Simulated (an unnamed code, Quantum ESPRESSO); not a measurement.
# GaN (Fm-3m): what a setting does to the phonons, part 3 of 4

Which settings are enough for the phonons of GaN (Fm-3m)?

Quantum ESPRESSO 7.5; DFT LDA, scalar-relativistic, plane waves, GBRV ultrasoft pseudopotentials.

So far. Step 14 (Zone-centre response, degauss 0.02 Ry): The highest optical mode lies at 261.5 cm⁻¹, +0.2 from the run before. The relaxed cell has a = 4.184 Å (conventional setting).

### 18. Linear response at Γ, degauss 0.08 Ry

It starts from a fresh copy of the ground state of step 17.

ph.in

```
phonons
 &inputph
    prefix='x',
    outdir='./tmp',
    fildyn='s.dyn',
    tr2_ph=1.0d-18,
    alpha_mix(1)=0.4,
    nmix_ph=8,
 /
0.000000000 0.000000000 0.000000000
```

Run with:

```bash
> OMP_NUM_THREADS=1 mpirun -n 4 ph.x -nk 4 -in ph.in > ph.out
```

What it wrote:

```text
[banners, grids, parts of the stress and lines that vanish by symmetry left out]
[banner, memory and clock lines left out]
Program PHONON v.7.5

[...]
Exchange-correlation= PZ
                           (   1   1   0   0   0   0   0)
[...]
kinetic-energy cut-off    =      45.0000  Ry
     charge density cut-off    =     270.0000  Ry
     convergence threshold     =      1.0E-18
[...]
Exchange-correlation= PZ
                           (   1   1   0   0   0   0   0)
[...]
q = (   0.0000000   0.0000000   0.0000000 )
     49 Sym.Ops. (with q -> -q+G )
     G cutoff =  213.7234  (   9305 G-vectors)     FFT grid: ( 30, 30, 30)
     G cutoff =  142.4822  (   5029 G-vectors)  smooth grid: ( 24, 24, 24)
     number of k points=    72  Gaussian smearing, width (Ry)=  0.0800
[...]
Mode symmetry, O_h (m-3m)  point group:
[...]
Representation #   1 modes #   1   2   3
[...]
End of self-consistent calculation
     Convergence has been achieved
     Representation #   2 modes #   4   5   6
[...]
End of self-consistent calculation
     Convergence has been achieved
[...]
q = (    0.000000000   0.000000000   0.000000000 )
[...]
freq (    1) =      -0.304455 [THz] =     -10.155521 [cm-1]
     freq (    2) =      -0.304455 [THz] =     -10.155521 [cm-1]
     freq (    3) =      -0.304455 [THz] =     -10.155521 [cm-1]
     freq (    4) =       7.958654 [THz] =     265.472118 [cm-1]
     freq (    5) =       7.958654 [THz] =     265.472118 [cm-1]
     freq (    6) =       7.958654 [THz] =     265.472118 [cm-1]
[...]
Mode symmetry, O_h (m-3m)  point group:
     freq (   1-   3) =        -10.2  [cm-1]   --> T_1u G_15  G_4- I
     freq (   4-   6) =        265.5  [cm-1]   --> T_1u G_15  G_4- I
```

Hardware: 4 MPI ranks of Arm Neoverse V1, shared host.

### 19. The series together: degauss

No sum rule. Series, by row:

| degauss (Ry) | mode 1 (cm⁻¹) | mode 2 (cm⁻¹) | mode 3 (cm⁻¹) | mode 4 (cm⁻¹) | mode 5 (cm⁻¹) | mode 6 (cm⁻¹) | pressure (GPa) |
| --- | --- | --- | --- | --- | --- | --- | --- |
| 0.003 | -10.1 | -10.1 | -10.1 | 261.4 | 261.4 | 261.4 | -0.2 |
| 0.006 | -10.11 | -10.11 | -10.11 | 261.4 | 261.4 | 261.4 | -0.2 |
| 0.01 | -10.12 | -10.12 | -10.12 | 261.4 | 261.4 | 261.4 | -0.2 |
| 0.02 | -10.36 | -10.36 | -10.36 | 261.5 | 261.5 | 261.5 | -0.16 |
| 0.04 | -10.29 | -10.29 | -10.29 | 262.4 | 262.4 | 262.4 | 0.08 |
| 0.08 | -10.16 | -10.16 | -10.16 | 265.5 | 265.5 | 265.5 | 1.31 |

Shifts of the modes along the series. Table of frequency less that of the narrowest smearing, optical mode 1 by degauss:

| degauss (Ry) | frequency less that of the narrowest smearing, optical mode 1 (cm⁻¹) |
| --- | --- |
| 0.0030 | 0 |
| 0.0060 | 0 |
| 0.0100 | 0 |
| 0.0200 | 0.16 |
| 0.0400 | 1 |
| 0.0800 | 4.12 |

The optical modes lie up to 4.1 cm⁻¹ from the reference run of the series, and 0.00 cm⁻¹ in the run next to it. These are the frequencies of ph.x before the sum rule.

### 20. Self-consistent run for the response, cutoff 16 Ry

scf.in

```
 &control
    calculation='scf',
    prefix='x',
    outdir='./tmp',
    pseudo_dir='./pseudo',
    tprnfor=.true.,
    tstress=.true.,
 /
 &system
    ibrav=0,
    nat=2,
    ntyp=2,
    ecutwfc=16.0,
    ecutrho=96.0,
    occupations='smearing',
    smearing='gaussian',
    degauss=0.002,
 /
 &electrons
    conv_thr=1.0d-12,
    mixing_beta=0.7,
    electron_maxstep=100,
 /
ATOMIC_SPECIES
 Ga     69.7230  Ga.upf
 N      14.0070  N.upf
CELL_PARAMETERS angstrom
    -2.091751626    0.000000000    2.091751626
     0.000000000    2.091751626    2.091751626
    -2.091751626    2.091751626    0.000000000
ATOMIC_POSITIONS crystal
 Ga     0.000000000   0.000000000   0.000000000
 N      0.500000000   0.500000000   0.500000000
K_POINTS automatic
 12 12 12 0 0 0
```

Run with:

```bash
> OMP_NUM_THREADS=1 mpirun -n 4 pw.x -nk 4 -in scf.in > scf.out
```

What it wrote:

```text
[banners, grids, parts of the stress and lines that vanish by symmetry left out]
[banner, memory and clock lines left out]
Program PWSCF v.7.5

[...]
kinetic-energy cutoff     =      16.0000  Ry
     charge density cutoff     =      96.0000  Ry
     scf convergence threshold =      1.0E-12
[...]
Exchange-correlation= SLA  PZ   NOGX NOGC
                           (   1   1   0   0   0   0   0)
[...]
48 Sym. Ops., with inversion, found
[...]
number of k points=    72  Gaussian smearing, width (Ry)=  0.0020
[...]
End of self-consistent calculation
[...]
the Fermi energy is    14.9433 ev
!    total energy              =    -431.70025215 Ry
[...]
convergence has been achieved in  12 iterations
[...]
atom    1 type  1   force =    -0.00000000    0.00000000   -0.00000000
     atom    2 type  2   force =    -0.00000000    0.00000000   -0.00000000
     Total force =     0.000000     Total SCF correction =     0.000000
[...]
total   stress  (Ry/bohr**3)                   (kbar)     P=   -16582.50
[...]
XML data file, charge density, pseudopotentials, collected wavefunctions
```

### 21. Zone-centre response, cutoff 16 Ry

Energy, stress and frequencies converge at unlike rates, so the cutoff is scanned on the frequencies themselves.

It starts from a fresh copy of the ground state of step 20.

ph.in is that of step 18.

Run with:

```bash
> OMP_NUM_THREADS=1 mpirun -n 4 ph.x -nk 4 -in ph.in > ph.out
```

What it wrote:

```text
[banners, grids, parts of the stress and lines that vanish by symmetry left out]
[banner, memory and clock lines left out]
Program PHONON v.7.5

[...]
Exchange-correlation= PZ
                           (   1   1   0   0   0   0   0)
[...]
kinetic-energy cut-off    =      16.0000  Ry
     charge density cut-off    =      96.0000  Ry
     convergence threshold     =      1.0E-18
[...]
Exchange-correlation= PZ
                           (   1   1   0   0   0   0   0)
[...]
q = (   0.0000000   0.0000000   0.0000000 )
     49 Sym.Ops. (with q -> -q+G )
     G cutoff =   75.9905  (   1917 G-vectors)     FFT grid: ( 18, 18, 18)
     G cutoff =   50.6604  (   1067 G-vectors)  smooth grid: ( 15, 15, 15)
     number of k points=    72  Gaussian smearing, width (Ry)=  0.0020
[...]
Mode symmetry, O_h (m-3m)  point group:
[...]
Representation #   1 modes #   1   2   3
[...]
End of self-consistent calculation
     Convergence has been achieved
     Representation #   2 modes #   4   5   6
[...]
End of self-consistent calculation
     Convergence has been achieved
[...]
q = (    0.000000000   0.000000000   0.000000000 )
[...]
freq (    1) =      -0.102497 [THz] =      -3.418927 [cm-1]
     freq (    2) =      -0.102497 [THz] =      -3.418927 [cm-1]
     freq (    3) =      -0.102497 [THz] =      -3.418927 [cm-1]
     freq (    4) =      13.535632 [THz] =     451.500098 [cm-1]
     freq (    5) =      13.535632 [THz] =     451.500098 [cm-1]
     freq (    6) =      13.535632 [THz] =     451.500098 [cm-1]
[...]
Mode symmetry, O_h (m-3m)  point group:
     freq (   1-   3) =         -3.4  [cm-1]   --> T_1u G_15  G_4- I
     freq (   4-   6) =        451.5  [cm-1]   --> T_1u G_15  G_4- I
```

### 22. Ground state, cutoff 22 Ry

Changes to scf.in since step 20:

```diff
@@ -12,4 +12,4 @@
     ntyp=2,
-    ecutwfc=16.0,
-    ecutrho=96.0,
+    ecutwfc=22.0,
+    ecutrho=132.0,
     occupations='smearing',
```

Run with:

```bash
> OMP_NUM_THREADS=1 mpirun -n 4 pw.x -nk 4 -in scf.in > scf.out
```

What it wrote:

```text
[banners, grids, parts of the stress and lines that vanish by symmetry left out]
[banner, memory and clock lines left out]
Program PWSCF v.7.5

[...]
kinetic-energy cutoff     =      22.0000  Ry
     charge density cutoff     =     132.0000  Ry
     scf convergence threshold =      1.0E-12
[...]
Exchange-correlation= SLA  PZ   NOGX NOGC
                           (   1   1   0   0   0   0   0)
[...]
48 Sym. Ops., with inversion, found
[...]
number of k points=    72  Gaussian smearing, width (Ry)=  0.0020
[...]
End of self-consistent calculation
[...]
the Fermi energy is    15.2069 ev
!    total energy              =    -434.77644737 Ry
[...]
convergence has been achieved in  13 iterations
[...]
atom    1 type  1   force =     0.00000000   -0.00000000    0.00000000
     atom    2 type  2   force =    -0.00000000   -0.00000000    0.00000000
     Total force =     0.000000     Total SCF correction =     0.000000
[...]
total   stress  (Ry/bohr**3)                   (kbar)     P=    -2503.59
[...]
XML data file, charge density, pseudopotentials, collected wavefunctions
```

Hardware: 4 MPI ranks.

### 23. Linear response at Γ, cutoff 22 Ry

It starts from a fresh copy of the ground state of step 22.

ph.in is that of step 21.

Run with:

```bash
> OMP_NUM_THREADS=1 mpirun -n 4 ph.x -nk 4 -in ph.in > ph.out
```

What it wrote:

```text
[banners, grids, parts of the stress and lines that vanish by symmetry left out]
[banner, memory and clock lines left out]
Program PHONON v.7.5

[...]
Exchange-correlation= PZ
                           (   1   1   0   0   0   0   0)
[...]
kinetic-energy cut-off    =      22.0000  Ry
     charge density cut-off    =     132.0000  Ry
     convergence threshold     =      1.0E-18
[...]
Exchange-correlation= PZ
                           (   1   1   0   0   0   0   0)
[...]
q = (   0.0000000   0.0000000   0.0000000 )
     49 Sym.Ops. (with q -> -q+G )
     G cutoff =  104.4870  (   3143 G-vectors)     FFT grid: ( 24, 24, 24)
     G cutoff =   69.6580  (   1759 G-vectors)  smooth grid: ( 18, 18, 18)
     number of k points=    72  Gaussian smearing, width (Ry)=  0.0020
[...]
Mode symmetry, O_h (m-3m)  point group:
[...]
Representation #   1 modes #   1   2   3
[...]
End of self-consistent calculation
     Convergence has been achieved
     Representation #   2 modes #   4   5   6
[...]
End of self-consistent calculation
     Convergence has been achieved
[...]
q = (    0.000000000   0.000000000   0.000000000 )
[...]
freq (    1) =       0.253534 [THz] =       8.456985 [cm-1]
     freq (    2) =       0.253534 [THz] =       8.456985 [cm-1]
     freq (    3) =       0.253534 [THz] =       8.456985 [cm-1]
     freq (    4) =       6.381554 [THz] =     212.865731 [cm-1]
     freq (    5) =       6.381554 [THz] =     212.865731 [cm-1]
     freq (    6) =       6.381554 [THz] =     212.865731 [cm-1]
[...]
Mode symmetry, O_h (m-3m)  point group:
     freq (   1-   3) =          8.5  [cm-1]   --> T_1u G_15  G_4- I
     freq (   4-   6) =        212.9  [cm-1]   --> T_1u G_15  G_4- I
```

### 24. Ground state, cutoff 29 Ry

Changes to scf.in since step 22:

```diff
@@ -12,4 +12,4 @@
     ntyp=2,
-    ecutwfc=22.0,
-    ecutrho=132.0,
+    ecutwfc=29.0,
+    ecutrho=174.0,
     occupations='smearing',
```

Run with:

```bash
> OMP_NUM_THREADS=1 mpirun -n 4 pw.x -nk 4 -in scf.in > scf.out
```

What it wrote:

```text
[banners, grids, parts of the stress and lines that vanish by symmetry left out]
[banner, memory and clock lines left out]
Program PWSCF v.7.5

[...]
kinetic-energy cutoff     =      29.0000  Ry
     charge density cutoff     =     174.0000  Ry
     scf convergence threshold =      1.0E-12
[...]
Exchange-correlation= SLA  PZ   NOGX NOGC
                           (   1   1   0   0   0   0   0)
[...]
48 Sym. Ops., with inversion, found
[...]
number of k points=    72  Gaussian smearing, width (Ry)=  0.0020
[...]
End of self-consistent calculation
[...]
the Fermi energy is    15.0620 ev
!    total energy              =    -435.13160557 Ry
[...]
convergence has been achieved in  11 iterations
[...]
atom    1 type  1   force =     0.00000000    0.00000000    0.00000000
     atom    2 type  2   force =     0.00000000   -0.00000000   -0.00000000
     Total force =     0.000000     Total SCF correction =     0.000000
[...]
total   stress  (Ry/bohr**3)                   (kbar)     P=     -189.79
[...]
XML data file, charge density, pseudopotentials, collected wavefunctions
```

### 25. Linear response at Γ, cutoff 29 Ry

It starts from a fresh copy of the ground state of step 24.

ph.in is that of step 23.

Run with:

```bash
> OMP_NUM_THREADS=1 mpirun -n 4 ph.x -nk 4 -in ph.in > ph.out
```

What it wrote:

```text
[banners, grids, parts of the stress and lines that vanish by symmetry left out]
[banner, memory and clock lines left out]
Program PHONON v.7.5

[...]
Exchange-correlation= PZ
                           (   1   1   0   0   0   0   0)
[...]
kinetic-energy cut-off    =      29.0000  Ry
     charge density cut-off    =     174.0000  Ry
     convergence threshold     =      1.0E-18
[...]
Exchange-correlation= PZ
                           (   1   1   0   0   0   0   0)
[...]
q = (   0.0000000   0.0000000   0.0000000 )
     49 Sym.Ops. (with q -> -q+G )
     G cutoff =  137.7328  (   4813 G-vectors)     FFT grid: ( 24, 24, 24)
     G cutoff =   91.8219  (   2637 G-vectors)  smooth grid: ( 20, 20, 20)
     number of k points=    72  Gaussian smearing, width (Ry)=  0.0020
[...]
Mode symmetry, O_h (m-3m)  point group:
[...]
Representation #   1 modes #   1   2   3
[...]
End of self-consistent calculation
     Convergence has been achieved
     Representation #   2 modes #   4   5   6
[...]
End of self-consistent calculation
     Convergence has been achieved
[...]
q = (    0.000000000   0.000000000   0.000000000 )
[...]
freq (    1) =      -0.098432 [THz] =      -3.283350 [cm-1]
     freq (    2) =      -0.098432 [THz] =      -3.283350 [cm-1]
     freq (    3) =      -0.098432 [THz] =      -3.283350 [cm-1]
     freq (    4) =       7.872157 [THz] =     262.586889 [cm-1]
     freq (    5) =       7.872157 [THz] =     262.586889 [cm-1]
     freq (    6) =       7.872157 [THz] =     262.586889 [cm-1]
[...]
Mode symmetry, O_h (m-3m)  point group:
     freq (   1-   3) =         -3.3  [cm-1]   --> T_1u G_15  G_4- I
     freq (   4-   6) =        262.6  [cm-1]   --> T_1u G_15  G_4- I
```

### 26. Self-consistent run for the response, cutoff 36 Ry

Changes to scf.in since step 24:

```diff
@@ -12,4 +12,4 @@
     ntyp=2,
-    ecutwfc=29.0,
-    ecutrho=174.0,
+    ecutwfc=36.0,
+    ecutrho=216.0,
     occupations='smearing',
```

Run with:

```bash
> OMP_NUM_THREADS=1 mpirun -n 4 pw.x -nk 4 -in scf.in > scf.out
```

What it wrote:

```text
[banners, grids, parts of the stress and lines that vanish by symmetry left out]
[banner, memory and clock lines left out]
Program PWSCF v.7.5

[...]
kinetic-energy cutoff     =      36.0000  Ry
     charge density cutoff     =     216.0000  Ry
     scf convergence threshold =      1.0E-12
[...]
Exchange-correlation= SLA  PZ   NOGX NOGC
                           (   1   1   0   0   0   0   0)
[...]
48 Sym. Ops., with inversion, found
[...]
number of k points=    72  Gaussian smearing, width (Ry)=  0.0020
[...]
End of self-consistent calculation
[...]
the Fermi energy is    15.0698 ev
!    total energy              =    -435.14836533 Ry
[...]
convergence has been achieved in  12 iterations
[...]
atom    1 type  1   force =    -0.00000000   -0.00000000   -0.00000000
     atom    2 type  2   force =    -0.00000000   -0.00000000    0.00000000
     Total force =     0.000000     Total SCF correction =     0.000000
[...]
total   stress  (Ry/bohr**3)                   (kbar)     P=       -0.15
[...]
XML data file, charge density, pseudopotentials, collected wavefunctions
```

### 27. Zone-centre response, cutoff 36 Ry

It starts from a fresh copy of the ground state of step 26.

ph.in is that of step 25.

Run with:

```bash
> OMP_NUM_THREADS=1 mpirun -n 4 ph.x -nk 4 -in ph.in > ph.out
```

What it wrote:

```text
[banners, grids, parts of the stress and lines that vanish by symmetry left out]
[banner, memory and clock lines left out]
Program PHONON v.7.5

[...]
Exchange-correlation= PZ
                           (   1   1   0   0   0   0   0)
[...]
kinetic-energy cut-off    =      36.0000  Ry
     charge density cut-off    =     216.0000  Ry
     convergence threshold     =      1.0E-18
[...]
Exchange-correlation= PZ
                           (   1   1   0   0   0   0   0)
[...]
q = (   0.0000000   0.0000000   0.0000000 )
     49 Sym.Ops. (with q -> -q+G )
     G cutoff =  170.9787  (   6615 G-vectors)     FFT grid: ( 27, 27, 27)
     G cutoff =  113.9858  (   3647 G-vectors)  smooth grid: ( 24, 24, 24)
     number of k points=    72  Gaussian smearing, width (Ry)=  0.0020
[...]
Mode symmetry, O_h (m-3m)  point group:
[...]
Representation #   1 modes #   1   2   3
[...]
End of self-consistent calculation
     Convergence has been achieved
     Representation #   2 modes #   4   5   6
[...]
End of self-consistent calculation
     Convergence has been achieved
[...]
q = (    0.000000000   0.000000000   0.000000000 )
[...]
freq (    1) =      -0.341208 [THz] =     -11.381490 [cm-1]
     freq (    2) =      -0.341208 [THz] =     -11.381490 [cm-1]
     freq (    3) =      -0.341208 [THz] =     -11.381490 [cm-1]
     freq (    4) =       7.811767 [THz] =     260.572515 [cm-1]
     freq (    5) =       7.811767 [THz] =     260.572515 [cm-1]
     freq (    6) =       7.811767 [THz] =     260.572515 [cm-1]
[...]
Mode symmetry, O_h (m-3m)  point group:
     freq (   1-   3) =        -11.4  [cm-1]   --> T_1u G_15  G_4- I
     freq (   4-   6) =        260.6  [cm-1]   --> T_1u G_15  G_4- I
```

The highest optical mode lies at 260.6 cm⁻¹, -2.0 from the run before.

### 28. Linear response at Γ, cutoff 45 Ry

It starts from a fresh copy of the ground state of step 4.

ph.in is that of step 27.

What it wrote:

```text
[banners, grids, parts of the stress and lines that vanish by symmetry left out]
[banner, memory and clock lines left out]
Program PHONON v.7.5

[...]
Exchange-correlation= PZ
                           (   1   1   0   0   0   0   0)
[...]
kinetic-energy cut-off    =      45.0000  Ry
     charge density cut-off    =     270.0000  Ry
     convergence threshold     =      1.0E-18
[...]
Exchange-correlation= PZ
                           (   1   1   0   0   0   0   0)
[...]
q = (   0.0000000   0.0000000   0.0000000 )
     49 Sym.Ops. (with q -> -q+G )
     G cutoff =  213.7234  (   9305 G-vectors)     FFT grid: ( 30, 30, 30)
     G cutoff =  142.4822  (   5029 G-vectors)  smooth grid: ( 24, 24, 24)
     number of k points=    72  Gaussian smearing, width (Ry)=  0.0020
[...]
Mode symmetry, O_h (m-3m)  point group:
[...]
Representation #   1 modes #   1   2   3
[...]
End of self-consistent calculation
     Convergence has been achieved
     Representation #   2 modes #   4   5   6
[...]
End of self-consistent calculation
     Convergence has been achieved
[...]
q = (    0.000000000   0.000000000   0.000000000 )
[...]
freq (    1) =      -0.301970 [THz] =     -10.072636 [cm-1]
     freq (    2) =      -0.301970 [THz] =     -10.072636 [cm-1]
     freq (    3) =      -0.301970 [THz] =     -10.072636 [cm-1]
     freq (    4) =       7.835119 [THz] =     261.351440 [cm-1]
     freq (    5) =       7.835119 [THz] =     261.351440 [cm-1]
     freq (    6) =       7.835119 [THz] =     261.351440 [cm-1]
[...]
Mode symmetry, O_h (m-3m)  point group:
     freq (   1-   3) =        -10.1  [cm-1]   --> T_1u G_15  G_4- I
     freq (   4-   6) =        261.4  [cm-1]   --> T_1u G_15  G_4- I
```

The highest optical mode lies at 261.4 cm⁻¹, +0.8 from the run before.

### 29. Ground state, cutoff 56 Ry

Changes to scf.in since step 26:

```diff
@@ -12,4 +12,4 @@
     ntyp=2,
-    ecutwfc=36.0,
-    ecutrho=216.0,
+    ecutwfc=56.0,
+    ecutrho=336.0,
     occupations='smearing',
```

Run with:

```bash
> OMP_NUM_THREADS=1 mpirun -n 4 pw.x -nk 4 -in scf.in > scf.out
```

What it wrote:

```text
[banners, grids, parts of the stress and lines that vanish by symmetry left out]
[banner, memory and clock lines left out]
Program PWSCF v.7.5

[...]
kinetic-energy cutoff     =      56.0000  Ry
     charge density cutoff     =     336.0000  Ry
     scf convergence threshold =      1.0E-12
[...]
Exchange-correlation= SLA  PZ   NOGX NOGC
                           (   1   1   0   0   0   0   0)
[...]
48 Sym. Ops., with inversion, found
[...]
number of k points=    72  Gaussian smearing, width (Ry)=  0.0020
[...]
End of self-consistent calculation
[...]
the Fermi energy is    15.0629 ev
!    total energy              =    -435.15304683 Ry
[...]
convergence has been achieved in  12 iterations
[...]
atom    1 type  1   force =     0.00000000   -0.00000000   -0.00000000
     atom    2 type  2   force =     0.00000000    0.00000000    0.00000000
     Total force =     0.000000     Total SCF correction =     0.000000
[...]
total   stress  (Ry/bohr**3)                   (kbar)     P=        6.32
[...]
XML data file, charge density, pseudopotentials, collected wavefunctions
```

[end of part 3 of 4]

[Host names and launcher messages were left out of these logs when they were recorded.]

[Logs are printed without paths, hosts, clocks, repeated set-up lines and the standing remarks that a program may print on its own settings, such as how far it seeks lower states.]

[Hosts, paths, dates, database ids (printed as entryN), source tags and the programs' standing remarks are cut or masked in the printed files.]
